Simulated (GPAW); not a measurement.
Two runs for the Se K edge of atom 2 in TaSe2 (R-3m). Run A: GPAW, LDA, excited-electron core hole (neutral cell), 9-atom cell with 6.0 Å between holes, 4×4×4 k points, dipole transitions, Gaussian full width 2.33 eV up to 4 eV, rising linearly to 3.5 eV at 25 eV, without spin-orbit coupling. Run B differs in one choice.

Energy from the lowest empty level; intensity scaled to a mean of 1 over the first 20 eV:

| E (eV) | A | B |
| --- | --- | --- |
| -2.0 | 0.02 | 0.00 |
| -1.5 | 0.06 | 0.00 |
| -1.0 | 0.14 | 0.00 |
| -0.5 | 0.29 | 0.01 |
| 0.0 | 0.49 | 0.28 |
| 0.5 | 0.69 | 1.19 |
| 1.0 | 0.82 | 0.99 |
| 1.5 | 0.88 | 1.20 |
| 2.0 | 0.92 | 0.60 |
| 2.5 | 0.98 | 0.49 |
| 3.0 | 1.08 | 1.00 |
| 3.5 | 1.16 | 1.78 |
| 4.0 | 1.17 | 1.50 |
| 4.5 | 1.11 | 0.90 |
| 5.0 | 1.04 | 0.59 |
| 5.5 | 1.00 | 0.96 |
| 6.0 | 0.98 | 1.30 |
| 6.5 | 0.98 | 1.00 |
| 7.0 | 1.00 | 0.66 |
| 7.5 | 1.06 | 0.74 |
| 8.0 | 1.15 | 1.34 |
| 8.5 | 1.25 | 1.31 |
| 9.0 | 1.33 | 1.41 |
| 9.5 | 1.38 | 1.40 |
| 10.0 | 1.41 | 1.35 |
| 10.5 | 1.41 | 1.41 |
| 11.0 | 1.37 | 1.69 |
| 11.5 | 1.28 | 1.57 |
| 12.0 | 1.16 | 1.08 |
| 12.5 | 1.03 | 0.84 |
| 13.0 | 0.92 | 0.70 |
| 13.5 | 0.85 | 0.75 |
| 14.0 | 0.82 | 0.86 |
| 14.5 | 0.81 | 0.74 |
| 15.0 | 0.82 | 0.67 |
| 15.5 | 0.83 | 0.87 |
| 16.0 | 0.83 | 1.06 |
| 16.5 | 0.82 | 0.89 |
| 17.0 | 0.81 | 0.65 |
| 17.5 | 0.80 | 0.68 |
| 18.0 | 0.79 | 0.80 |
| 18.5 | 0.79 | 0.81 |
| 19.0 | 0.81 | 0.75 |
| 19.5 | 0.83 | 0.75 |
| 20.0 | 0.85 | 0.86 |
| 20.5 | 0.87 | 0.93 |
| 21.0 | 0.88 | 0.90 |
| 21.5 | 0.89 | 0.85 |
| 22.0 | 0.89 | 0.88 |
| 22.5 | 0.88 | 0.95 |
| 23.0 | 0.87 | 0.93 |
| 23.5 | 0.86 | 0.83 |
| 24.0 | 0.85 | 0.77 |
| 24.5 | 0.84 | 0.76 |
| 25.0 | 0.85 | 0.78 |
| 25.5 | 0.87 | 0.83 |
| 26.0 | 0.90 | 0.90 |
| 26.5 | 0.92 | 0.97 |
| 27.0 | 0.94 | 1.02 |
| 27.5 | 0.95 | 0.99 |
| 28.0 | 0.96 | 0.92 |
| 28.5 | 0.97 | 0.91 |
| 29.0 | 0.97 | 0.93 |
| 29.5 | 0.99 | 0.95 |
| 30.0 | 1.00 | 0.98 |
| 30.5 | 1.02 | 1.02 |
| 31.0 | 1.04 | 1.04 |
| 31.5 | 1.06 | 1.05 |
| 32.0 | 1.07 | 1.08 |

The database entry behind the starting cell has ideal inner coordinates that were not refined, so it need not match the best structure at ambient conditions.

Question: What was changed?
a) the plane-wave cutoff
b) the broadening
c) the size of the supercell
d) the volume of the cell

(b): run B changes the broadening from Gaussian full width 2.33 eV up to 4 eV, rising linearly to 3.5 eV at 25 eV to Gaussian full width 0.5 eV up to 4 eV, rising linearly to 1.5 eV at 25 eV. Against the first run the r.m.s. difference is 21 %. Another feature, at 3.7 eV (1.96), becomes the highest below 24 eV; the one at 10.2 eV (1.42) is now at 11.2 eV (1.74). Other settings could leave a like mark; this is the one that was changed.

Measured cost of the runs behind these results (GPAW, LDA, TaSe2, cutoff 430 eV), all on 4 MPI ranks of AMD EPYC 9R14 (Zen 4), shared host:

| run | atoms | k-mesh | spectrum's k-mesh | empty bands | core hole | runs | wall time |
| --- | --- | --- | --- | --- | --- | --- | --- |
| SCF | 3 | 8×8×8 | – | – | – | 1 | 37 s |
| core-level spectrum | 9 | 4×4×3 | 4×4×4 | 135 | XCH | 2 | 79 s each |

[Hosts, paths, dates, database ids (printed as entryN), source tags and the programs' standing remarks are cut or masked in the printed files.]

[Lists of maxima count a maximum above −3 eV only where it reaches 4 % of the highest in the window and stands out from its surroundings by 2 % of it (1.5 % where it reaches 55 %); shoulders and weaker maxima are passed over, and of the rest the first, up to two pre-edge ones and the few strongest are named.]
